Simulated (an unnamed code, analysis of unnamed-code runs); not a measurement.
# NbInO4 (P2/c), nudged elastic band: V_O hop (2.8 Å) (q = +2), part 2 of 2

Wanted: path and barrier of a jump of O in NbInO4 (P2/c) at charge +2. The case: V_O hop (2.8 Å), in a cell of 96 host atoms with 1 O taken out.

unnamed code; plane-wave PAW DFT, PBEsol; nudged elastic band between two relaxed defect structures at fixed charge in a uniform background.

So far: The starting structure; Relaxation of the start point, charge +2; Relaxation of the end point, charge +2.

**4. Nudged elastic band, charge +2**

3 movable images are laid between the ends on a pair-potential path, which keeps atoms from colliding in the first guess. Each image feels the true force across the path and a spring force along it. The highest image is set to climb to the top of the path.

This step: plane-wave PAW DFT, PBEsol; nudged elastic band between two relaxed defect structures at fixed charge in a uniform background.

qp2_c96k1s.neb/input.yaml reads:

```yaml
crystal:
  lattice:
    - [9.69780224, 0.0, -0.01192248]
    - [0.0, 11.59353933, 0.0]
    - [-0.16742999, 0.0, 10.28562058]
  atoms:
    - { symbol: Nb, position: [-0.00130651, 0.41235614, 0.37547926] }
    - { symbol: Nb, position: [0.00251575, 0.0871458, 0.12637539] }
    - { symbol: In, position: [0.25161299, 0.161172, 0.37627548] }
    - { symbol: In, position: [0.24939244, 0.34143703, 0.12620475] }
    - { symbol: O, position: [0.13136431, 0.19115891, 0.20157196] }
    - { symbol: O, position: [0.37244591, 0.19334933, 0.05335473] }
    - { symbol: O, position: [0.37077019, 0.31706238, 0.3052039] }
    - { symbol: O, position: [0.13287968, 0.3122552, 0.45384397] }
    - { symbol: O, position: [0.10703721, 0.45010345, 0.220033] }
    - { symbol: O, position: [0.39364003, 0.45000528, 0.03026792] }
    - { symbol: O, position: [0.39350809, 0.05204109, 0.2825303] }
    - { symbol: O, position: [0.10771715, 0.05142039, 0.46954378] }
    - { symbol: Nb, position: [-0.00124474, 0.41147971, 0.87660782] }
    - { symbol: Nb, position: [-0.00324918, 0.08418163, 0.6244671] }
    - { symbol: In, position: [0.25214367, 0.15553911, 0.88237532] }
    - { symbol: In, position: [0.23024466, 0.32459893, 0.63675037] }
    - { symbol: O, position: [0.12479607, 0.18225601, 0.71129858] }
    - { symbol: O, position: [0.36966385, 0.19723744, 0.55228396] }
    - { symbol: O, position: [0.36723603, 0.30941019, 0.79892696] }
    - { symbol: O, position: [0.13016321, 0.31035644, 0.95083383] }
    - { symbol: O, position: [0.10642447, 0.45012596, 0.71908424] }
    - { symbol: O, position: [0.39292974, 0.05091513, 0.78175881] }
    - { symbol: O, position: [0.10896306, 0.04767971, 0.97117344] }
    - { symbol: Nb, position: [0.00253608, 0.91131203, 0.37428998] }
    - { symbol: Nb, position: [0.00209671, 0.58872606, 0.12713926] }
    - { symbol: In, position: [0.25170682, 0.65992411, 0.37292162] }
    - { symbol: In, position: [0.25042733, 0.84270569, 0.12428175] }
    - { symbol: O, position: [0.1324861, 0.69086269, 0.2004409] }
    - { symbol: O, position: [0.36981117, 0.69436259, 0.04519118] }
    - { symbol: O, position: [0.37130636, 0.80968012, 0.29907072] }
    - { symbol: O, position: [0.13090199, 0.80902778, 0.45025978] }
    - { symbol: O, position: [0.10876524, 0.9495002, 0.21936097] }
    - { symbol: O, position: [0.39261593, 0.95126766, 0.0305049] }
    - { symbol: O, position: [0.39867731, 0.54916258, 0.27670349] }
    - { symbol: O, position: [0.11107009, 0.55008696, 0.47080939] }
    - { symbol: Nb, position: [0.00051046, 0.91041331, 0.87586895] }
    - { symbol: Nb, position: [-0.00056782, 0.5887049, 0.62388221] }
    - { symbol: In, position: [0.24540153, 0.66064389, 0.87245876] }
    - { symbol: In, position: [0.2497503, 0.8405922, 0.62474958] }
    - { symbol: O, position: [0.12709528, 0.69188258, 0.69859143] }
    - { symbol: O, position: [0.36847326, 0.68315398, 0.54956857] }
    - { symbol: O, position: [0.37296356, 0.80751617, 0.79699442] }
    - { symbol: O, position: [0.13028673, 0.80834555, 0.95099161] }
    - { symbol: O, position: [0.10590651, 0.9467165, 0.71910553] }
    - { symbol: O, position: [0.39164718, 0.95054154, 0.53158645] }
    - { symbol: O, position: [0.38651865, 0.54948391, 0.77548845] }
    - { symbol: O, position: [0.10651047, 0.55176847, 0.96961569] }
    - { symbol: Nb, position: [0.52047635, 0.41218601, 0.34919308] }
    - { symbol: Nb, position: [0.50156517, 0.08862713, 0.12643777] }
    - { symbol: In, position: [0.75111946, 0.15766456, 0.37614796] }
    - { symbol: In, position: [0.76157893, 0.33080707, 0.11814916] }
    - { symbol: O, position: [0.62992779, 0.19347027, 0.20247357] }
    - { symbol: O, position: [0.87305362, 0.1867517, 0.04405427] }
    - { symbol: O, position: [0.87309949, 0.30780552, 0.29959192] }
    - { symbol: O, position: [0.63064196, 0.3122986, 0.44909979] }
    - { symbol: O, position: [0.62045531, 0.44640853, 0.20416447] }
    - { symbol: O, position: [0.89268795, 0.45082466, 0.03136335] }
    - { symbol: O, position: [0.89370186, 0.05057603, 0.28071968] }
    - { symbol: O, position: [0.60660176, 0.05114978, 0.47060575] }
    - { symbol: Nb, position: [0.4987574, 0.40954638, 0.87486515] }
    - { symbol: Nb, position: [0.49839909, 0.08940053, 0.62613264] }
    - { symbol: In, position: [0.74961187, 0.15595902, 0.87149283] }
    - { symbol: In, position: [0.74945209, 0.34003855, 0.6255593] }
    - { symbol: O, position: [0.6285832, 0.19167021, 0.69960102] }
    - { symbol: O, position: [0.87031702, 0.19037193, 0.55053422] }
    - { symbol: O, position: [0.86891124, 0.31017341, 0.79993767] }
    - { symbol: O, position: [0.63002098, 0.30984328, 0.94666703] }
    - { symbol: O, position: [0.59699783, 0.44906, 0.71041696] }
    - { symbol: O, position: [0.89098719, 0.44929637, 0.53018709] }
    - { symbol: O, position: [0.88951886, 0.04614531, 0.77975032] }
    - { symbol: O, position: [0.60740907, 0.05134711, 0.97037511] }
    - { symbol: Nb, position: [0.49956277, 0.9117776, 0.37638014] }
    - { symbol: Nb, position: [0.49785639, 0.59339274, 0.11615294] }
    - { symbol: In, position: [0.74880336, 0.66218383, 0.37515542] }
    - { symbol: In, position: [0.75103133, 0.84292392, 0.12700843] }
    - { symbol: O, position: [0.62942931, 0.68718822, 0.20152766] }
    - { symbol: O, position: [0.87135621, 0.69166484, 0.05528879] }
    - { symbol: O, position: [0.87001268, 0.81039865, 0.30117893] }
    - { symbol: O, position: [0.6265593, 0.80634299, 0.45419836] }
    - { symbol: O, position: [0.60763165, 0.95008558, 0.22136779] }
    - { symbol: O, position: [0.89422598, 0.94870722, 0.03207704] }
    - { symbol: O, position: [0.89275767, 0.55135831, 0.2849011] }
    - { symbol: O, position: [0.57814942, 0.53948507, 0.47309698] }
    - { symbol: Nb, position: [0.50073995, 0.91076086, 0.87563284] }
    - { symbol: Nb, position: [0.50645584, 0.59903054, 0.63820429] }
    - { symbol: In, position: [0.75778217, 0.66143643, 0.88069744] }
    - { symbol: In, position: [0.75203666, 0.84458289, 0.62595869] }
    - { symbol: O, position: [0.63257045, 0.69847701, 0.70789382] }
    - { symbol: O, position: [0.8641792, 0.68765916, 0.54964469] }
    - { symbol: O, position: [0.87074429, 0.80808563, 0.79995653] }
    - { symbol: O, position: [0.63003857, 0.81005519, 0.95390062] }
    - { symbol: O, position: [0.60731661, 0.95124129, 0.72023891] }
    - { symbol: O, position: [0.89291286, 0.94899404, 0.52999412] }
    - { symbol: O, position: [0.89266645, 0.55049511, 0.78094451] }
    - { symbol: O, position: [0.60339888, 0.55379402, 0.96065803] }
total_charge: 2
basis:
  ecutwfc: 420
  xc_grid: 2
hamiltonian:
  xc: pbesol
kpoints:
  mp_grid: { grid: [1, 1, 1], shift: [0.25, 0.25, 0.25] }
scf:
  occupations: { method: fixed }
  max_iter: 120
output:
  forces: true
neb:
  images: 3
  f_tol: 0.04
  climbing: true
  initial_path: idpp
  max_iterations: 45
  order_check: false
  final_atoms:
    - { symbol: Nb, position: [0.002403, 0.41136711, 0.3741928] }
    - { symbol: Nb, position: [-0.00134026, 0.08722975, 0.12439272] }
[... 13 atom lines left out ...]
    - { symbol: In, position: [0.25162205, 0.34008737, 0.62520428] }
[... 1 atom line left out ...]
    - { symbol: O, position: [0.37258062, 0.19167922, 0.55117682] }
    - { symbol: O, position: [0.370459, 0.31226855, 0.80167709] }
[... 21 atom lines left out ...]
    - { symbol: O, position: [0.36853587, 0.6985489, 0.54279127] }
[... 4 atom lines left out ...]
    - { symbol: O, position: [0.42324183, 0.53946284, 0.77756489] }
[... 1 atom line left out ...]
    - { symbol: Nb, position: [0.50228722, 0.40954019, 0.3758573] }
[... 6 atom lines left out ...]
    - { symbol: O, position: [0.63397673, 0.30952397, 0.45177884] }
[... 4 atom lines left out ...]
    - { symbol: Nb, position: [0.48081986, 0.41213704, 0.90149816] }
[... 2 atom lines left out ...]
    - { symbol: In, position: [0.770916, 0.32448876, 0.61402727] }
[... 4 atom lines left out ...]
    - { symbol: O, position: [0.40397478, 0.4491199, 0.54016356] }
[... 14 atom lines left out ...]
    - { symbol: O, position: [0.61454113, 0.54962497, 0.47523064] }
[... 1 atom line left out ...]
    - { symbol: Nb, position: [0.49473382, 0.59913584, 0.61251941] }
[... 9 atom lines left out ...]
    - { symbol: O, position: [0.60246442, 0.54926237, 0.97417586] }
```

On the command line:

```bash
$ dft run input.yaml --threads 32 --pin off --max-ram 84787MiB --backend cuda --events-out ev --progress --plain --runs-dir out --max-vram 78GiB
```

Numbers of over 12 decimals in the logs are rounded to 6 here.

Output:

```text
Warning: neb: disabling space-group detection — the band's intermediate images generally break the endpoint symmetry, so the full k-mesh is solved, and no spatial operation symmetrises the density, ex [...]
[...]
Crystal: 95 atoms, lattice volume = 1156.408 Å³
Basis set: ecut = 420 eV, 22643 PW (Γ), exchange–correlation on 144×160×144 points (8 copies of the dense FFT grid, shifted against one another)
Bands: 491, of which v1, the nominal top of the filled ones, is band 396 counted from 1 (395 counted from 0)
[...]
k-points: 1
[...]
SCF iter   1: F=—  HF=-195744.754406 eV  |F-HF|=—  |Δ(HF+E_count)|=         —  Δρ=1.44e-2  dr2=2.26e0  ethr=1.77e-3  ⟨swp⟩=5.0  Hψ=1505  notcnv=0  defer=91
[...]
SCF iter   2: F=—  HF=-195744.313284 eV  |F-HF|=—  |Δ(HF+E_count)|=   4.41e-1  Δρ=4.34e-3  dr2=2.47e-1  ethr=2.86e-4  ⟨swp⟩=2.0  Hψ=716  notcnv=0  defer=91
[...]
SCF iter  11: F=-195744.275295 eV  HF=-195744.275295 eV  |F-HF|=2.39e-9  |Δ(HF+E_count)|=   1.11e-9  Δρ=1.82e-6  dr2=4.04e-8  ethr=1.26e-11  ⟨swp⟩=2.0  Hψ=1622  notcnv=0
SCF 1 converged in 11 iterations: F = -195744.275295 eV  dr2 = 4.04e-8
[...]
SCF 9 converged in 9 iterations: F = -195743.750802 eV  dr2 = 1.64e-8
[...]
SCF 23 converged in 6 iterations: F = -195743.767495 eV  dr2 = 9.94e-8
[...]
SCF converged after 7 iterations
[...]
```

Elapsed: 15 s, on 1 × NVIDIA GB200 with 32 threads of Arm Neoverse V2, shared host; peak memory 2.3 GiB.

The path, image by image:

```tsv
image	path (Å)	energy (eV)	O68: x, y, z (Å)
0	0.000	0.0000	5.671, 5.206, 7.300
1	0.785	0.5000	5.206, 4.979, 6.926
2	1.569	1.3200	4.715, 4.919, 6.460
3	2.359	0.5080	4.278, 4.981, 5.945
4	3.149	-0.0030	3.827, 5.207, 5.551
```

Read from the output:

| Quantity | Value |
| --- | --- |
| free energy | -195742.9549 eV |
| barrier forward | 1.320 eV |
| barrier backward | 1.323 eV |
| end less start | -0.002757 eV |
| hop length | 2.541 Å |

Track of the atom that was set to move:

```tsv
image	x (Å)	y (Å)	z (Å)	nearest neighbour	distance (Å)
0	5.671	5.206	7.3	Nb	2.009
1	5.206	4.979	6.926	Nb	2.008
2	4.715	4.919	6.46	Nb	1.946
3	4.278	4.981	5.945	Nb	2.003
4	3.827	5.207	5.551	Nb	2.008
```

The band met its tolerance of 0.04 eV/Å after 7 iterations, with image 2 on top (the start counts as 0). O68, which moves farthest between the ends, has 2 Nb at 2.01 to 2.08 Å and 1 In at 2.14 Å nearest at the start and 1 Nb at 1.95 Å at the top.

**5. Single point at the top of the path, PBEsol**

A single point at the top of the band gives the levels near the gap and the populations there.

This step: plane-wave PAW DFT, PBEsol; single point of a defect supercell on a structure of the PBEsol path.

qp2_c96k1s.top.probe/input.yaml reads:

```yaml
crystal:
  lattice:
    - [9.69780224, 0.0, -0.01192248]
    - [0.0, 11.59353933, 0.0]
    - [-0.16742999, 0.0, 10.28562058]
  atoms:
    - { symbol: Nb, position: [3.08e-06, 0.41045209, 0.37666141] }
    - { symbol: Nb, position: [0.00058967, 0.08786276, 0.12581572] }
[... 13 atom lines left out ...]
    - { symbol: In, position: [0.25444905, 0.33377876, 0.63308995] }
[... 2 atom lines left out ...]
    - { symbol: O, position: [0.36117539, 0.30713314, 0.81309561] }
[... 21 atom lines left out ...]
    - { symbol: O, position: [0.36308967, 0.67994969, 0.54693201] }
[... 4 atom lines left out ...]
    - { symbol: O, position: [0.39991402, 0.55630507, 0.79153941] }
[... 1 atom line left out ...]
    - { symbol: Nb, position: [0.5215291, 0.41550155, 0.36045953] }
[... 6 atom lines left out ...]
    - { symbol: O, position: [0.63911555, 0.30866072, 0.44000888] }
[... 4 atom lines left out ...]
    - { symbol: Nb, position: [0.47964347, 0.41564434, 0.88719307] }
[... 2 atom lines left out ...]
    - { symbol: In, position: [0.75049677, 0.33220534, 0.61742762] }
[... 4 atom lines left out ...]
    - { symbol: O, position: [0.49706467, 0.42426778, 0.62867811] }
[... 14 atom lines left out ...]
    - { symbol: O, position: [0.59964991, 0.55339733, 0.46157387] }
[... 1 atom line left out ...]
    - { symbol: Nb, position: [0.49960067, 0.59213204, 0.62609239] }
[... 2 atom lines left out ...]
    - { symbol: O, position: [0.63755184, 0.67947302, 0.70384653] }
[... 6 atom lines left out ...]
    - { symbol: O, position: [0.60316656, 0.55247146, 0.9682361] }
total_charge: 2
basis:
  ecutwfc: 420
  xc_grid: 2
hamiltonian:
  xc: pbesol
kpoints:
  mp_grid: { grid: [1, 1, 1], shift: [0.25, 0.25, 0.25] }
scf:
  occupations: { method: fixed }
  max_iter: 120
output:
  forces: true
  eigenvalues: true
  eigenstates: { localisation: true }
  populations: true
  write_density: true
  write_potential: true
  volumetric_format: npy
  elf: true
checkpoint:
  write: "../qp2_c96k1s.top.probe.run"
  compress: false
  write_wavefunctions: false
  write_every: 100000
```

Output:

```text
[...]
Crystal: 95 atoms, lattice volume = 1156.408 Å³
Basis set: ecut = 420 eV, 22643 PW (Γ), exchange–correlation on 144×160×144 points (8 copies of the dense FFT grid, shifted against one another)
Bands: 491, of which v1, the nominal top of the filled ones, is band 396 counted from 1 (395 counted from 0)
[...]
k-points: 1
[...]
SCF iter   1: F=—  HF=-195743.430372 eV  |F-HF|=—  |Δ(HF+E_count)|=         —  Δρ=1.44e-2  dr2=2.22e0  ethr=1.77e-3  ⟨swp⟩=5.0  Hψ=1611  notcnv=0  defer=93
[...]
SCF iter   2: F=—  HF=-195742.993842 eV  |F-HF|=—  |Δ(HF+E_count)|=   4.37e-1  Δρ=4.38e-3  dr2=2.44e-1  ethr=2.80e-4  ⟨swp⟩=2.0  Hψ=726  notcnv=0  defer=91
[...]
SCF iter  10: F=—  HF=-195742.954896 eV  |F-HF|=—  |Δ(HF+E_count)|=   4.81e-7  Δρ=5.95e-6  dr2=4.07e-7  ethr=9.67e-11  ⟨swp⟩=2.0  Hψ=779  notcnv=0  defer=93
SCF iter  11: F=-195742.954896 eV  HF=-195742.954896 eV  |F-HF|=9.75e-9  |Δ(HF+E_count)|=   1.93e-8  Δρ=1.50e-6  dr2=2.59e-8  ethr=1.26e-11  ⟨swp⟩=13.0  Hψ=4029  notcnv=0
SCF 1 converged in 11 iterations: F = -195742.954896 eV  dr2 = 2.59e-8
[...]
SCF converged after 11 iterations
[...]
--- Löwdin populations: 95 sites ---
[...]
spilling = 0.004163 (of n_electrons = 792.000000)
[...]
```

Run time: 2.6 s. Hardware: 1 × NVIDIA GB200 with 32 threads; peak memory 1.5 GiB.

This step gave:

```yaml
free_energy: -195742.9549 eV
```

From eigenstates.tsv, first k-point; energies on the run's zero. The participation number counts the atoms that a state is spread over, of 95; bands count from 0.

```tsv
spin	band	energy (eV)	occupation	participation	largest share on	share
both	390	8.545	2.00	40.4	O12	0.06
both	391	8.558	2.00	44.1	O71	0.06
both	392	8.575	2.00	34.9	O71	0.07
both	393	8.598	2.00	41.6	O44	0.06
both	394	8.615	2.00	39.0	O35	0.07
both	395	8.803	2.00	6.9	O68	0.33
both	396	11.538	0.00	18.8	Nb60	0.12
both	397	11.925	0.00	13.6	Nb60	0.18
both	398	12.097	0.00	34.6	Nb48	0.08
both	399	12.156	0.00	37.4	Nb25	0.07
both	400	12.215	0.00	46.1	Nb48	0.06
```

Under PBEsol at one point at (¼, ¼, ¼), the highest filled state is spread over 7 of 95 atoms, and the lowest empty one, 2.73 eV above it, is spread over 19 of 95 atoms.

The distance between the highest filled and the lowest empty level goes from 3.07 eV at the start to 2.73 eV at the top.

**6. Outcome**

```json
{
  "barrier forward": "1.32 eV",
  "barrier backward": "1.32 eV",
  "end less start": "0.00 eV",
  "hop length": "2.54 Å",
  "band iterations, as the log counts them": "7"
}
```

The top of the band lies 1.32 eV above the start and 1.32 eV above the end, which are alike in energy and neighbours. With an assumed prefactor of 1e13 per second it gives one hop a second along this one path at about 510 K; whether such hops link up through the crystal wasn't checked. The order of the top as a saddle was not checked for all atoms, so a bent path could be lower. No image-charge correction is applied; it largely cancels along a path if the charge stays localised alike. Limits: one k-point off the zone centre stands for the whole zone; spin–orbit coupling, which can matter with heavy atoms, is left out.

[Logs are printed without paths, hosts, clocks, repeated set-up lines and the standing remarks that a program may print on its own settings, such as how far it seeks lower states.]

[Hosts, paths, dates, database ids (printed as entryN), source tags and the programs' standing remarks are cut or masked in the printed files.]
